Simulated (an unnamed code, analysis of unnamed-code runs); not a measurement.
# Charge state 0 of V_Al in Al2O3 (R-3c), part 2 of 2

Aim: the structure, spin and electronic states of V_Al in Al2O3 (R-3c) with charge 0. The model is a cell of 80 host atoms with 1 Al taken out.

unnamed code; plane-wave PAW DFT, PBE; relaxation and single points of a defect supercell.

So far: The starting structure; Relaxation, PBE.

### Step 2. Relaxation, PBE (continued)

Level of this step: plane-wave PAW DFT, PBE; relaxation of all atoms of a defect supercell; PAW set soft_1 (unnamed code).

Relaxation path:

| step | energy less that of the first step (eV) | largest force component (eV/Å) |
| --- | --- | --- |
| 1 | 0.0000 | 2.5355 |
| 2 | -1.8142 | 2.0560 |
| 3 | -2.8623 | 0.2793 |
| 4 | -2.8904 | 0.1904 |
| 5 | -2.9035 | 0.2796 |
| 6 | -2.9180 | 0.1188 |
| 7 | -2.9231 | 0.0722 |
| 8 | -2.9239 | 0.0418 |
| 9 | -2.9244 | 0.0182 |
| 10 | -2.9245 | 0.0048 |

The atoms that moved most (Å, from the sites as typed, ahead of the random displacement, the mean shift of all atoms taken out):

| atom | dx | dy | dz | length |
| --- | --- | --- | --- | --- |
| O48 | 0.179 | -0.026 | 0.039 | 0.185 |
| O25 | -0.067 | 0.167 | 0.039 | 0.184 |
| O19 | -0.111 | -0.142 | 0.038 | 0.184 |
| O17 | 0.049 | -0.067 | -0.131 | 0.155 |
| O46 | 0.034 | 0.076 | -0.131 | 0.155 |
| O24 | -0.082 | -0.008 | -0.130 | 0.154 |
| Al1 | 0.000 | 0.000 | 0.123 | 0.123 |
| Al32 | 0.069 | 0.067 | -0.007 | 0.096 |

The largest force component ends at 0.0048 eV/Å, within the tolerance of 0.01 eV/Å. The energy fell by 2.92 eV, counted from the randomly displaced start.

The atoms nearest to the centre after the run:

| atom | distance (Å) |
| --- | --- |
| O48 | 2.050 |
| O25 | 2.054 |
| O19 | 2.054 |
| O46 | 2.138 |
| O17 | 2.139 |
| O24 | 2.142 |
| Al1 | 2.557 |
| Al52 | 2.726 |
| Al62 | 2.729 |
| Al32 | 2.732 |

### Step 3. Levels and charges at this geometry

This run also reports how far each state near the gap is spread, and the spin density at the nuclei.

Input file q0_M1.point/input.yaml:

```yaml
crystal:
  checkpoint: "../q0_M1.relax_smeared.run"
  host: checkpoint
basis:
  ecutwfc: 420
  xc_grid: 2
hamiltonian:
  xc: pbe
  pseudopotentials: { kind: paw, paw: { folder: soft_1 } }
kpoints:
  mp_grid: { grid: [1, 1, 1] }
magnetization:
  spin_polarized: true
  initial_magnetization: 1
  spin_locking: { lock_magnetization: hard }
scf:
  occupations: { method: fermi_dirac, width: 0.01 }
  max_iter: 80
output:
  forces: true
  eigenvalues: true
  charged_corrections:
    epsilon: [3.29, 3.29, 3.26]
    static_epsilon: [9.66, 9.66, 11.75]
    defect_position: [0.426056, 0.426056, 0.426056]
  eigenstates: { localisation: true }
  populations: true
  efg: {}
  band_densities: [{ bands: [v1, v1] }, { bands: [c1, c1] }]
  write_density: true
  write_potential: true
  volumetric_format: npy
checkpoint:
  read: "../q0_M1.relax_smeared.run"
  write: "../q0_M1.point.run"
  compress: false
  write_wavefunctions: false
  write_every: 100000
```

On the command line:

```
$ dft run input.yaml --threads 4 --pin off --max-ram 7536MiB --backend cpu --events-out ev --progress --plain --runs-dir out
```

Numbers of over 12 decimals in the logs are rounded to 6 here.

What it wrote:

```text
[...]
crystal.checkpoint: the structure is that of <dir>, a `relax` run, at its step 10: its result, under pbe at a charge of 0 e; 79 atoms read, 0 with a starting moment; crystal.structure_sha256 for this input is
[...]
Crystal: 79 atoms, lattice volume = 700.532 Å³
Basis set: ecut = 420 eV, 13721 PW (Γ), exchange–correlation on 144×144×144 points (8 copies of the dense FFT grid, shifted against one another)
Bands: 270, of which v1, the nominal top of the filled ones, is band 191 counted from 1 (190 counted from 0)
Symmetry: 1 space group operations
[...]
k-points: 1
[...]
Stability of the state it starts from, as read at its close in the collinear treatment: not read negative (Ritz values of 1 − χ₀K, real part plus size of imaginary part, from 0.90 to 1.1, by its mixing steps under no symmetry); [...]
Starting moments: Σ|m| = 1 μB on 79 of 79 sites; this step starts from the density that it was given
[...]
SCF iter   1: F=—  HF=-44007.600787 eV  |F-HF|=—  |Δ(HF+E_count)|=         —  Δρ=5.06e-7 (↑2.90e-7 ↓5.06e-7)  dr2=9.62e-9  dr2_m=2.83e-10  M=1.000 μB ∫|m|=2.916 μB  β_m=0.30  ethr=7.87e-12  ⟨swp⟩=3.5  Hψ=1274  notcnv=0
[...]
spin=Collinear: Kerker preconditioning applied to the charge; magnetization (m = ρ↑ − ρ↓) channel mixes plain (no charge-response kernel on spin).
SCF iter   2: F=-44007.600787 eV  HF=-44007.600787 eV  |F-HF|=1.64e-8  |Δ(HF+E_count)|=  3.49e-10  Δρ=1.34e-6 (↑1.34e-6 ↓1.75e-7)  dr2=2.00e-8  dr2_m=3.00e-9  M=1.000 μB ∫|m|=2.916 μB  ethr=2.52e-12  ⟨swp⟩=6.5  Hψ=2231  notcnv=0
SCF 1 converged in 2 iterations: F = -44007.600787 eV  dr2 = 2.00e-8
[...]
SCF converged after 2 iterations
[...]
Magnetization: 1.0000 μB (191.0000 up, 190.0000 down)
Absolute magnetization: 2.9235 μB (∫|ρ↑−ρ↓|, with the PAW one-centre terms)
[...]
Per-site moments (μB) at R_I (Å): [(0.00168631, 0.782088), (-9.454317927788776e-5, 0.771642), (1.2691531067148437e-5, 0.771120), [... 76 left out ...]
Free energy (F): -44007.600787 eV
[...]
Internal energy: -44007.586859 eV  (E = F + TS)
E sigma→0 (E₀):  -44007.593823 eV
Entropy (-TS):   -0.013928 eV (-0.176 meV/atom)
Fermi energy:    7.351067 (↑ 7.351067, ↓ 7.325563) eV
[...]
--- Forces (eV/Å), atoms counted from 1 ---
  atom   1  Al     0.00147871    -0.00354700     0.00223739
  atom   2  Al     0.00006708    -0.00060007    -0.00009670
  [... 14 atoms left out ...]
  atom  17  O      0.00178451     0.00117829    -0.00015668
  [... 1 atom left out ...]
  atom  19  O     -0.00217033    -0.00050683     0.00079317
  [... 4 atoms left out ...]
  atom  24  O     -0.00113441    -0.00233251    -0.00121212
  atom  25  O     -0.00154509     0.00192258     0.00389156
  [... 6 atoms left out ...]
  atom  32  Al    -0.00039235    -0.00002937     0.00266021
  [... 13 atoms left out ...]
  atom  46  O      0.00001602     0.00172077     0.00052061
  [... 1 atom left out ...]
  atom  48  O     -0.00115947    -0.00027516     0.00065600
  [... 3 atoms left out ...]
  atom  52  Al    -0.00359721    -0.00101248    -0.00280426
  [... 9 atoms left out ...]
  atom  62  Al     0.00184927    -0.00436779    -0.00451427
  [... 17 atoms left out ...]
  max |Σ_I F_I| component: 9.38e-6 eV/Å
--- PAW observables at the nuclei: V_zz in 10²¹ V/m², potentials from the cell's mean, atoms counted from 1 ---
  atom   1  Al V_zz =    +0.391551   η = 0.0243   by run symmetry: allowed
            electrostatic potential = -1230.923130 V   contact ρ = 10122.886124 e/Å³   contact ρ_s (e/Å³): all electrons +0.080985, valence +0.081595
  [... 30 lines on atoms farther from the defect left out ...]
  atom  17  O  V_zz =    -2.350632   η = 0.0861   by run symmetry: allowed
[...]
atom  19  O  V_zz =    +8.638321   η = 0.4799   by run symmetry: allowed
[...]
atom  24  O  V_zz =    -2.219137   η = 0.1222   by run symmetry: allowed
[...]
atom  25  O  V_zz =    +8.634928   η = 0.4811   by run symmetry: allowed
[...]
atom  32  Al V_zz =    -0.608850   η = 0.6657   by run symmetry: allowed
[...]
atom  46  O  V_zz =    -2.338366   η = 0.1137   by run symmetry: allowed
[...]
atom  48  O  V_zz =    +8.622640   η = 0.4815   by run symmetry: allowed
[...]
atom  52  Al V_zz =    -0.603218   η = 0.6671   by run symmetry: allowed
[...]
atom  62  Al V_zz =    -0.599959   η = 0.6794   by run symmetry: allowed
[...]
--- Band table (eV) ---
[...]
--- Löwdin populations: 79 sites ---
  site symbol       q [e]    m [muB]
     0     Al      1.7221     0.0098
     1     Al      1.7261    -0.0006
  [... 14 atoms left out ...]
    16      O      6.7154    -0.2221
  [... 1 atom left out ...]
    18      O      6.6144     0.4496
  [... 4 atoms left out ...]
    23      O      6.7176    -0.2172
    24      O      6.6146     0.4497
  [... 6 atoms left out ...]
    31     Al      1.7076    -0.0037
  [... 13 atoms left out ...]
    45      O      6.7156    -0.2219
  [... 1 atom left out ...]
    47      O      6.6147     0.4494
  [... 3 atoms left out ...]
    51     Al      1.7077    -0.0036
  [... 9 atoms left out ...]
    61     Al      1.7076    -0.0036
  [... 17 atoms left out ...]
  spilling = 0.007499 (of n_electrons = 381.000000)
--- Band densities, each state counted as filled ---
  window                                       electrons  max residual (eV)  cut levels
  bands: [v1, v1]                    1.000000 + 1.000000             1.4e-5           2
  bands: [c1, c1]                    1.000000 + 1.000000             1.4e-5           2
```

It took 13 s on 4 threads of Arm Neoverse V2, shared host; peak memory 1.3 GiB; 49 s of CPU time.

States next to the filling edge at the first k-point, on the run's own zero (eigenstates.tsv). The participation number counts the atoms that a state is spread over, of 79; bands count from 0.

| spin | band | energy (eV) | occupation | participation | largest share on | share |
| --- | --- | --- | --- | --- | --- | --- |
| down | 184 | 6.870 | 1.00 | 27.1 | O9 | 0.11 |
| down | 185 | 6.870 | 1.00 | 27.0 | O5 | 0.09 |
| down | 186 | 7.020 | 1.00 | 22.5 | O19 | 0.09 |
| down | 187 | 7.025 | 1.00 | 17.7 | O46 | 0.14 |
| down | 188 | 7.028 | 1.00 | 17.3 | O24 | 0.17 |
| down | 189 | 7.143 | 1.00 | 23.7 | O24 | 0.09 |
| down | 190 | 7.515 | 0.00 | 5.0 | O25 | 0.37 |
| down | 191 | 7.516 | 0.00 | 5.0 | O48 | 0.37 |
| down | 192 | 13.033 | 0.00 | 78.3 | O36 | 0.01 |
| down | 193 | 15.458 | 0.00 | 64.6 | O54 | 0.02 |
| down | 194 | 15.549 | 0.00 | 63.3 | O59 | 0.02 |
| up | 186 | 6.924 | 1.00 | 43.2 | O35 | 0.04 |
| up | 187 | 6.955 | 1.00 | 41.1 | O8 | 0.07 |
| up | 188 | 6.955 | 1.00 | 41.0 | O9 | 0.06 |
| up | 189 | 7.280 | 1.00 | 12.3 | O46 | 0.16 |
| up | 190 | 7.351 | 0.51 | 5.4 | O24 | 0.35 |
| up | 191 | 7.351 | 0.49 | 5.5 | O46 | 0.36 |
| up | 192 | 13.023 | 0.00 | 78.3 | O36 | 0.01 |
| up | 193 | 15.456 | 0.00 | 64.4 | O56 | 0.02 |
| up | 194 | 15.543 | 0.00 | 63.3 | O59 | 0.02 |
| up | 195 | 16.130 | 0.00 | 68.2 | Al73 | 0.03 |
| up | 196 | 16.203 | 0.00 | 51.5 | O15 | 0.05 |

Löwdin populations of the atoms near the centre, and their excess over far atoms of the same element, which can also hold differences between inequivalent host sites (the log counts sites from 0):

| atom | distance from the centre (Å) | electrons | excess |
| --- | --- | --- | --- |
| O48 | 2.05 | 6.615 | -0.169 |
| O25 | 2.05 | 6.615 | -0.169 |
| O19 | 2.05 | 6.614 | -0.169 |
| O46 | 2.14 | 6.716 | -0.068 |
| O17 | 2.14 | 6.715 | -0.068 |
| O24 | 2.14 | 6.718 | -0.066 |
| Al1 | 2.56 | 1.722 | -0.003 |
| Al52 | 2.73 | 1.708 | -0.018 |

The largest moments in the atoms' spheres: O25 0.36, O19 0.36, O48 0.36, O17 -0.17, O46 -0.17, O24 -0.17 μB.

Spin density in the ac plane at fractional y = 0.426, through the centre, with atoms of O and Al within 0.45 Å of it.

Ten even steps from '0' (-0.08 e/Å³) to '9' (0.23 e/Å³), each cell a mean:
```
22222222222222222222222222222
22222222222222222222222222222
22222222222222222222222222222
22222222222222222222222222222
22222222222222222222222222222
22222333222222222222222222222
22222465222222222222222222222
22222345332222222222222222222
22222222695322222222222222222
22222222476322222222222222222
22222222233322222222222222222
22222222222222222222222222222
22222222222222222222222222222
22222222222222222222222222222
22222222222222222222222222222
22222222222222222222222222222
22222222222222222222222222222
22222222222221112222222222222
22222222222222112222222222222
22222222222221012222222222222
22222222222222101222222222222
22222222222222211222222222222
22222222222222222222222222222
22222222222222222222222222222
```
Columns run along a (10.4 Å), rows up along c (10.4 Å). Atoms in or near the plane, at fractional coordinates: O at (0.03, 0.22), O at (0.28, 0.13), Al at (0.42, 0.93), O at (0.03, 0.72), O at (0.26, 0.64), Al at (0.93, 0.43), O at (0.53, 0.21), O at (0.78, 0.13), Al at (0.92, 0.93), O at (0.53, 0.72), O at (0.78, 0.63).

Valence density in the ac plane at fractional y = 0.426, through the centre, with atoms of O and Al within 0.45 Å of it. It is the smooth field of the valence electrons, not physical close to the nuclei.

Ten even steps from '0' (0.0 e/Å³) to '9' (4.4 e/Å³), each cell a mean:
```
00000000000000000000000000000
00000011100000000000011000000
00000001110000000000011100000
00000000000000000000000100000
00000000000001100000000000011
31000011000013310000000000023
84100023210013862000022100026
76300027731001574100136520002
12210014751000122100026951000
00000000221000000000002442000
00000000000000000000000111000
00000000000000000000000000000
00000000000000000000000000000
00000011000000000000011000000
00000011100000000000011100000
00000000100000000000000100000
00000000000000000000000000011
21000000000011100000000000023
84100012210013641000022100025
66200025631002574100136620002
12210014872000133100026951000
00000001353100001000002552000
00000000011100000000000111000
00000000000000000000000000000
```
Columns run along a (10.4 Å), rows up along c (10.4 Å). Atoms in or near the plane, at fractional coordinates: O at (0.03, 0.22), O at (0.28, 0.13), Al at (0.42, 0.93), O at (0.03, 0.72), O at (0.26, 0.64), Al at (0.93, 0.43), O at (0.53, 0.21), O at (0.78, 0.13), Al at (0.92, 0.93), O at (0.53, 0.72), O at (0.78, 0.63).

Electrostatic potential energy in the ac plane at fractional y = 0.426, through the centre, with atoms of O and Al within 0.45 Å of it. With pseudopotentials it is smooth inside the atoms' cores, unlike the true potential.

Values in eV, 13 rows by 16 columns, each cell a mean:
```
  6  12  12  10   8  -2   8   2   5  12  12  10   8  -2   7   1
 -3  10  11   7   5   5  -1   1  -3  10  11   6   4   5   0   2
  4  10  11   5  -4   1   8   2   5  10  11   5  -5   1   8   2
-16   7  11   3  -8   2   8  -9 -16   7  12   8  -4   1   8  -9
 -4   2   8   6 -17  -5  11  11  -4   2   9   8 -19 -11  10  11
 13  11   9  10  11  11  14  14  13  11   9  10   6  -3   7  12
 10  13  12  11  13  15  15  15  14  14  12  11   8  -3   0   0
  0  11  12   8   9  13  15  15  15  14  12   9   7   2   4   8
 -1   9  11   5  -3   5  13  14  15  14  11   4  -1   5   3  -2
 -2  10  12   9  -1  -2   8   4   7  12  12   8  -2  -2   8  -4
-19   1  10   7 -14   0  10  -1 -20   2  10   6 -15  -1   9   2
 11   8   8  10  -6 -12  10  13   7   6   7   9  -6 -14  10  13
 13  12  11  10   8   0   0   7  13  13  11  10   8   0   0   8
```
Columns run along a (10.4 Å; values clipped at the 3rd and 97th percentile), rows up along c (10.4 Å). Atoms in or near the plane, at fractional coordinates: O at (0.03, 0.22), O at (0.28, 0.13), Al at (0.42, 0.93), O at (0.03, 0.72), O at (0.26, 0.64), Al at (0.93, 0.43), O at (0.53, 0.21), O at (0.78, 0.13), Al at (0.92, 0.93), O at (0.53, 0.72), O at (0.78, 0.63).

From the caveats of place-levels on the PBE run of this state at the zone centre alone, each cut to its opening words:

- charge 0 (1 μB): its only k-point is the zone centre, where a defect's energies can be off by tenths of an eV or more
- charge 0 (1 μB): its displacements don't fall off away from the defect: farther atoms stand 0.016 Å off the host's places

### Step 4. Summary of results

```json
{
 "charge": "0",
 "total moment": "1.00 μB, locked in the input",
 "energy over the lowest state of this charge, uncorrected": "0.06 eV",
 "energy gained in the first finished relaxation of this state as set up": "2.92 eV, from the randomly displaced start",
 "largest displacement from the ideal sites": "0.18 Å",
 "atoms nearest to the centre": "O 2.05, O 2.05, O 2.05, O 2.14, O 2.14, O 2.14 Å",
 "states at the filling edge": "filled in part",
 "largest moment in an atom's sphere": "0.36 μB on O25; 2 others come within a tenth of that"
}
```

**Reading.** With three holes on this vacancy, spin 3/2 (3 μB) is the likely ground state, so this state at a lower moment may be an excited one. place-levels (PBE) holds charge 0 at 3 μB (lowest) and 1 μB (0.06 eV over the lowest), and puts (0/−1) at 0.62 eV above the valence top, with a gap of 5.85 eV. At charge 0 the cell relaxes by 2.92 eV from its start (a figure that depends in part on that start) in its first finished relaxation; after the last one (PBE) atoms stand up to 0.18 Å from the ideal sites. Another run of this charge, with another spin or start, lies 0.06 eV lower under PBE at the zone centre alone, a margin that sampling or further relaxation can turn. The energy fell by 2.924 eV from the randomly displaced start; against the sites as typed, O48 ends farthest off, by 0.18 Å, once the mean shift is taken out. Under PBE at the zone centre alone, some levels at the filling edge are filled in part, under a smearing of 0.01 eV. Limits: sampling at the zone centre alone can move energies of charged and open-shell states by tenths of an eV or more in cells of this size; PBE makes the gap too small and tends to spread out bound carriers.

[Logs are printed without paths, hosts, clocks, repeated set-up lines and the standing remarks that a program may print on its own settings, such as how far it seeks lower states.]

[Hosts, paths, dates, database ids (printed as entryN), source tags and the programs' standing remarks are cut or masked in the printed files.]

[A defect's name tells the site on which it was built; relaxed atoms can leave that site.]

[For some hosts the program warned that the k-mesh of the response run may be too coarse for force constants and the static dielectric constant; such warnings are not shown here.]
